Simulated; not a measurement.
# TePt (R-3m): electron–phonon coupling and resistivity

How good a conductor is TePt (R-3m) when only phonons scatter, and how much computing does the answer need?

Program: an electronic-structure code. Level of theory: DFT PBEsol, scalar-relativistic, plane waves, PAW; PAW set soft_1. Results are calculated unless marked as measured.

**What experiment says.**

“Electronic and topological properties of the van der Waals layered superconductor PtTe” (2022, arxiv:2203.06655) reports for PtTe, by low-temperature heat capacity (flux-grown crystals): Sommerfeld coefficient γ (electronic heat capacity coefficient per formula unit, fit 0.63 to …) 3 mJ/(mol K²).

### Step 1. Set-up

The structure is trigonal, space group R-3m (No. 166). Conventional cell: a = 3.963 Å, b = 3.963 Å, c = 19.983 Å, α = 90.00°, β = 90.00°, γ = 120.00°. Te has 3 Pt at 2.59 Å nearest. Nearest to Pt lie 3 Te at 2.59 Å and 3 Pt at 2.72 Å. Farther neighbours and most contacts between anions are not listed.

### Step 2. Relaxing cell and atoms

Lattice constant and positions set the bands and the force constants, so the cell is relaxed first.

Contents of input.yaml:

```yaml
crystal:
  lattice:
    - [1.9815661262, 1.1440577364, 6.6610334788]
    - [-1.9815661262, 1.1440577364, 6.6610334788]
    - [0.0, -2.2881154728, 6.6610334788]
  atoms:
    - { symbol: Te, position: [0.598, 0.598, 0.598] }
    - { symbol: Te, position: [0.402, 0.402, 0.402] }
    - { symbol: Pt, position: [0.8703333333, 0.8703333333, 0.8703333333] }
    - { symbol: Pt, position: [0.1296666667, 0.1296666667, 0.1296666667] }
kpoints:
  mp_grid: { grid: [9, 9, 9] }
hamiltonian:
  xc: pbesol
  pseudopotentials: { kind: paw, paw: { folder: soft_1 }, xc_functional: pbe }
scf:
  occupations: { method: gaussian, width: 0.1 }
output:
  forces: true
  stress: true
  eigenvalues: true
relax:
  adjacent_minimum: "off"
  f_tol: 0.005
  max_steps: 80
  cell: { stress_tol: 0.05 }
```

Command:

```sh
$ dft run input.yaml --threads 16 --pin off --max-ram 92160MiB --backend cuda --events-out ev --progress --plain --runs-dir out --max-vram 78GiB
```

Numbers of over 12 decimals in the logs are rounded to 6 here.

The program printed:

```text
basis.fft_grid_basis auto: the FFT boxes are laid along the combinations [[1, 0, -1], [0, 1, -1], [0, 0, 1]] of the cell's own vectors, 3.963, 3.963 and 7.043 Å long. The dense box has 27×27×48 points. Along the cell's own vectors, as sized, it would have 48×48×48, 3.16 times as many. Of the 12 symmetry operations that the crystal satisfies within crystal.symmetry.tolerance (time reversal apart; of a slab, those that [...]
Engine: dft, aarch64-unknown-linux-gnu
Pseudopotentials: kind: paw
Pseudopotential: Te, paw, valence charge 16, recommended cutoff 420 eV (normal), soft_1/Te.paw
Pseudopotential: Pt, paw, valence charge 18, recommended cutoff 420 eV (normal), soft_1/Pt.paw
Functional definition: PBEsol
  exchange = pbesol_x
  correlation = pbesol_c
[...]
Crystal: 4 atoms, lattice volume = 90.604 Å³
Basis set: ecut = 420 eV, 1775 PW (Γ), FFT grids on a1−a3, a2−a3, a3, exchange–correlation on 54×54×96 points (8 copies of the dense FFT grid, shifted against one another)
Bands: 41, of which v1, the nominal top of the filled ones, is band 34 counted from 1 (33 counted from 0)
Symmetry: 12 space group operations
Space group: R-3m (ITA 166), of the structure as read, at distance tolerance 4.5e-5 Å
k-points: 85 of 729
Non-local potential: Te, projectors of the file, l = 0: 2, l = 1: 2, l = 2: 2, l = 3: 1
Non-local potential: Pt, projectors of the file, l = 0: 3, l = 1: 2, l = 2: 2, l = 3: 1
PAW form: soft (Blöchl's): semilocal exchange-correlation on the pseudo side does not see the compensation charge
PAW frozen core: Te, regenerated for the run's functional, and the local potential with it (the file was generated under x = pbe(κ = 0.804, μ = 0.219515), c = pbe(β = 0.066725))
PAW frozen core: Pt, regenerated for the run's functional, and the local potential with it (the file was generated under x = pbe(κ = 0.804, μ = 0.219515), c = pbe(β = 0.066725))
PAW one-centre angular grid: Te, 590 points (default); XC on 64 Gauss nodes
PAW one-centre angular grid: Pt, 590 points (default); XC on 64 Gauss nodes
Initial density: superposition of atomic densities (chi_scale 0.1, normalization cell, long waves kept (reshape's long-wave potential 0.06 eV rms))
Initial wavefunctions: pseudopotential atomic-orbital guess
[...]
Functional: x = pbesol(κ = 0.804, μ = 0.123457), c = pbesol(β = 0.046)
SCF iter   1: F=—  HF=-38576.792875 eV  |F-HF|=—  |Δ(HF+E_count)|=         —  Δρ=7.91e-2  dr2=7.69e0  ethr=3.10e-3  ⟨swp⟩=8.5  Hψ=16022  notcnv=0
preconditioner: auto → Kerker (q_TF=auto, 2.601 Å⁻¹)  [metal: Δε(μ)=0.018 eV  Ē_g=8.508 eV  σ=0.100 eV  W_gap=0.10  n_scr=28 (ndim 8)  ℏωp=22.1 eV  f_vac=0.010  D(μ)=2.17/eV (n_scr^D=16)]
SCF iter   2: F=—  HF=-38575.636236 eV  |F-HF|=—  |Δ(HF+E_count)|=    1.16e0  Δρ=3.77e-2  dr2=1.83e0  ethr=3.10e-3  ⟨swp⟩=2.0  Hψ=5450  notcnv=0  defer=170
[...]
SCF iter   9: F=-38575.327356 eV  HF=-38575.327356 eV  |F-HF|=1.11e-9  |Δ(HF+E_count)|=   7.57e-8  Δρ=3.27e-6  dr2=1.07e-8  ethr=1.47e-10  ⟨swp⟩=11.3  Hψ=18736  notcnv=0
SCF 1 converged in 9 iterations: F = -38575.327356 eV  dr2 = 1.07e-8
  greatest PAW one-centre occupation: 1.000 electrons in one spin orbital (limit 2), on the Pt atom at site 3 (counted from 0), in its partial waves of l = 0
relax step   1: F+E_penalty+E_count = -38575.32735552 eV  Δ(F+E_penalty+E_count) = +0.000e0 eV  max|allowed force component| = 1.593e-1 eV/Å  Δτ_max = 0.0000 Å  P = -0.364 GPa  Ω = 90.604 Å³  (9 SCF iters, dr2 threshold 1.00e-7 eV, accepted)
[...]
Crystal: 4 atoms, lattice volume = 89.343 Å³
Basis set: ecut = 420 eV, 1763 PW (Γ), FFT grids on a1−a3, a2−a3, a3, exchange–correlation on 54×54×96 points (8 copies of the dense FFT grid, shifted against one another)
[...]
iter 1 solved again at ethr=4.35e-6 eV; its pass at ethr=3.10e-3 eV (dr2=2.96e-3 eV) is discarded
[...]
SCF 2 converged in 5 iterations: F = -38575.326208 eV  dr2 = 3.99e-8
relax step   2: F+E_penalty+E_count = -38575.32620763 eV  Δ(F+E_penalty+E_count) = +1.148e-3 eV  max|allowed force component| = 1.772e-1 eV/Å  Δτ_max = 0.0189 Å  P = +0.947 GPa  Ω = 89.343 Å³  energy of the carried Pulay correction = +4.284e-4 eV  (5 SCF iters, dr2 threshold 4.00e-7 eV, rejected (line search))
[...]
SCF 3 converged in 8 iterations: F = -38575.328869 eV  dr2 = 7.51e-12
relax step   3: F+E_penalty+E_count = -38575.32886878 eV  Δ(F+E_penalty+E_count) = -1.513e-3 eV  max|allowed force component| = 8.201e-2 eV/Å  Δτ_max = 0.0113 Å  P = -0.550 GPa  Ω = 90.325 Å³  energy of the carried Pulay correction = +9.452e-5 eV  (8 SCF iters, accepted)
[...]
relax step   4: F+E_penalty+E_count = -38575.32976364 eV  Δ(F+E_penalty+E_count) = -8.949e-4 eV  max|allowed force component| = 1.424e-2 eV/Å  Δτ_max = 0.0069 Å  P = +0.045 GPa  Ω = 90.109 Å³  energy of the carried Pulay correction = +1.674e-4 eV  (4 SCF iters, dr2 threshold 4.00e-7 eV, accepted)
[...]
relax step   5: F+E_penalty+E_count = -38575.32984634 eV  Δ(F+E_penalty+E_count) = -8.270e-5 eV  max|allowed force component| = 4.182e-3 eV/Å  Δτ_max = 0.0039 Å  P = +0.011 GPa  Ω = 90.008 Å³  energy of the carried Pulay correction = +2.019e-4 eV  (5 SCF iters, dr2 threshold 1.27e-8 eV, accepted)
[...]
SCF 6 converged in 5 iterations: F = -38575.329638 eV  dr2 = 6.82e-12
relax step   6: F+E_penalty+E_count = -38575.32963822 eV  Δ(F+E_penalty+E_count) = +2.081e-4 eV  max|allowed force component| = 4.174e-3 eV/Å  Δτ_max = 0.0000 Å  P = +0.012 GPa  Ω = 90.008 Å³  stress off target by 2.55e-2 GPa  SCF on the basis re-selected at this cell (its energy is not comparable with the rows above)  (5 SCF iters)
basis re-selected at this cell: Δ(F+E_penalty+E_count) = +2.081e-4 eV, ΔP = +0.001 GPa vs the last step (what re-selecting the basis moved, of the pressure what is left beyond the Pulay correction that the steps carried, after the strain that the cell walked since its last selection, with what the two solves' SCF thresholds leave and, on support functions, any second-order correction that the steps lacked; it is no m [...]
SCF converged after 5 iterations
Free energy (F): -38575.329638 eV
Harris-Foulkes:  -38575.329638 eV  (|F-HF|=0.00e0)
Internal energy: -38575.320882 eV  (E = F + TS)
E sigma→0 (E₀):  -38575.325260 eV
Entropy (-TS):   -0.008756 eV (-2.189 meV/atom)
Fermi energy:    14.514149 eV
--- Per-component energies (eV) ---
  E_band       = -926.766014
  E_kinetic    = 1542.672320
  E_local      = -7601.102187  (includes V_loc(G=0)·N_el)
  E_nonlocal   = 549.559117
  E_hartree    = 3381.239206
  E_xc         = -707.088506
  E_vxc        = -748.285971  (∫ρ·V_xc dr)
  E_paw        = -27878.662256  (= ΣΔE_a)
  E_vpaw       = -1432.090062  (= ΣTr[D̂ρ^β])
  E_aug_tail   = 0.002470  (compensation charges beyond the density's cutoff)
  E_ewald      = -7863.264731
  E_core_change = 1.323685  (= ΣΔE_core)
  E_smearing   = -0.008756  (= −TS)
  E_closure    = -0.000000  (closes the sum)
  Σ components = -38575.329638   (vs F -38575.329638, Δ=0.00e0)
--- Forces (eV/Å), atoms counted from 1 ---
  atom   1  Te     0.00000000    -0.00000000    -0.00132194
  atom   2  Te    -0.00000000     0.00000000     0.00132194
  atom   3  Pt    -0.00000000    -0.00000000    -0.00417434
  atom   4  Pt     0.00000000     0.00000000     0.00417434
  max |Σ_I F_I| component: 7.52e-18 eV/Å
--- Stress (GPa, compression-positive) ---
        0.004773      -0.000000      -0.000000
       -0.000000       0.004773       0.000000
       -0.000000       0.000000       0.025486
  P = ⅓ Tr σ = 0.0117 GPa (0.117 kbar)
--- Band table (eV; the first three rows and the last of 85) ---
  k-point 0: bands = [... 30 lower, 12.8154, 15.1885, 15.1885, 15.4270, 15.7888, 17.4177, 17.4177, 19.1425, ... 3 higher]
  k-point 1: bands = [... 30 lower, 12.8786, 14.0819, 15.1229, 15.7175, 16.4041, 16.6873, 17.0751, 19.6766, ... 3 higher]
  k-point 2: bands = [... 30 lower, 12.7746, 13.0614, 14.4056, 14.9426, 15.8969, 16.3772, 17.6854, 19.1978, ... 3 higher]
  k-point 84: bands = [... 30 lower, 12.9988, 13.0715, 14.6962, 15.1762, 16.0808, 16.9688, 18.0882, 19.7954, ... 3 higher]
--- Relaxed structure (5 steps of the walk, 4 accepted, 1 SCFs on fresh bases) ---
  F+E_penalty+E_count = -38575.32963822 eV   max|allowed force component| = 4.174e-3 eV/Å   (the final SCF, on the basis selected at the relaxed cell)
  cell:  # Å, volume = 90.0079 Å³
    - [1.980552, 1.143472, 6.623959]
    - [-1.980552, 1.143472, 6.623959]
    - [0, -2.286944, 6.623959]
  atoms:
    - { symbol: Te, position: [0.598416, 0.598416, 0.598416] }
    - { symbol: Te, position: [0.401584, 0.401584, 0.401584] }
    - { symbol: Pt, position: [0.869948, 0.869948, 0.869948] }
    - { symbol: Pt, position: [0.130052, 0.130052, 0.130052] }
```

The job ended after 5.5 s (1 × NVIDIA GB200 with 16 threads of Arm Neoverse V2, shared host; peak memory 1.1 GiB; 16 s of CPU time).

Relaxation path:

```
step  energy less that of the first step (eV)  largest force component (eV/Å)  pressure (GPa)  volume (Å³)
   1                                   0.0000                          0.1593           -0.36        90.60
   2                                   0.0011                          0.1772            0.95        89.34
   3                                  -0.0015                          0.0820           -0.55        90.32
   4                                  -0.0024                          0.0142            0.05        90.11
   5                                  -0.0025                          0.0042            0.01        90.01
  6*                                  -0.0023                          0.0042            0.01        90.01
```

Relaxation steps marked * repeat the geometry before them on a plane-wave basis chosen anew for their cell, so energy and pressure can jump there. Relaxation step 2 was tried and not accepted.

The run keeps the 12 symmetry operations that it works with, so distortions that break them were not tested.

```csv
"conventional cell, symmetrised",before,after,change
a (Å),3.963,3.961,-0.1 %
b (Å),3.963,3.961,-0.1 %
c (Å),19.983,19.872,-0.6 %
volume (Å³/atom),22.65,22.50,-0.7 %
```

Final coordinates:

```xyz
4
Lattice="1.9806 1.1435 6.6240 -1.9806 1.1435 6.6240 0.0000 -2.2869 6.6240" Properties=species:S:1:pos:R:3 pbc="T T T"
Te    0.0000    0.0000   11.8916
Te    0.0000    0.0000    7.9802
Pt    0.0000    0.0000   17.2875
Pt    0.0000    0.0000    2.5844
```

This step gave:

```
pressure          : 0.01168 GPa
volume per atom   : 22.50 Å³/atom
metallic on mesh  : yes
gap on the k-mesh : 0 eV
```

The largest force is now 0.0042 eV/Å and the largest stress component 0.025 GPa.

### Step 3. Relaxing tightly for phonons

Phonons are second derivatives about the minimum, so the remaining forces must be small: the thresholds are tightened.

input.yaml, the sections that differ from step 2:

```yaml
crystal:
  lattice:
    - [1.9805515656, 1.1434719796, 6.6239591903]
    - [-1.9805515656, 1.1434719796, 6.6239591903]
    - [0.0, -2.2869439591, 6.6239591903]
  atoms:
    - { symbol: Te, position: [0.5984159302, 0.5984159302, 0.5984159302] }
    - { symbol: Te, position: [0.4015840698, 0.4015840698, 0.4015840698] }
    - { symbol: Pt, position: [0.8699481142, 0.8699481142, 0.8699481142] }
    - { symbol: Pt, position: [0.1300518858, 0.1300518858, 0.1300518858] }
scf:
  occupations: { method: methfessel_paxton, width: 0.2 }
relax:
  adjacent_minimum: "off"
  f_tol: 0.001
  max_steps: 60
  cell: { stress_tol: 0.01 }
# kpoints, hamiltonian, output: as in step 2
```

The program printed:

```text
[the first part of the log is left out]
  E_aug_tail   = 0.002466  (compensation charges beyond the density's cutoff)
  E_ewald      = -7859.544707
  E_core_change = 1.323685  (= ΣΔE_core)
  E_smearing   = 0.001224  (= −TS)
  E_closure    = 0.000000  (closes the sum)
  Σ components = -38575.324806   (vs F -38575.324806, Δ=0.00e0)
--- Forces (eV/Å), atoms counted from 1 ---
  atom   1  Te     0.00000000     0.00000000     0.00059352
  atom   2  Te     0.00000000    -0.00000000    -0.00059352
[...]
P = ⅓ Tr σ = 0.0004 GPa (0.004 kbar)
--- Band table (eV; the first three rows and the last of 85) ---
[...]
--- Relaxed structure (6 steps of the walk, 4 accepted, 1 SCFs on fresh bases) ---
[...]
cell:  # Å, volume = 90.0437 Å³
    - [1.980376, 1.143370, 6.627770]
    - [-1.980376, 1.143370, 6.627770]
    - [0, -2.286741, 6.627770]
  atoms:
    - { symbol: Te, position: [0.598368, 0.598368, 0.598368] }
    - { symbol: Te, position: [0.401632, 0.401632, 0.401632] }
    - { symbol: Pt, position: [0.869928, 0.869928, 0.869928] }
    - { symbol: Pt, position: [0.130072, 0.130072, 0.130072] }
```

It took 10 s on 1 × NVIDIA GB200 with 16 threads; peak memory 1.1 GiB.

Little changed from the start: no atom moved by 0.005 Å and no cell edge by 0.1 %.

Numbers from this step:

```yaml
pressure: 3.94e-4 GPa
volume_per_atom: 22.51 Å³/atom
```

The largest force is now 5.9e-4 eV/Å and the largest stress component 0.0039 GPa, small enough for phonons.

[end of part 1 of 3]

[Logs are printed without paths, hosts, clocks, repeated set-up lines and the standing remarks that a program may print on its own settings, such as how far it seeks lower states.]

[Hosts, paths, dates, database ids (printed as entryN), source tags and the programs' standing remarks are cut or masked in the printed files.]
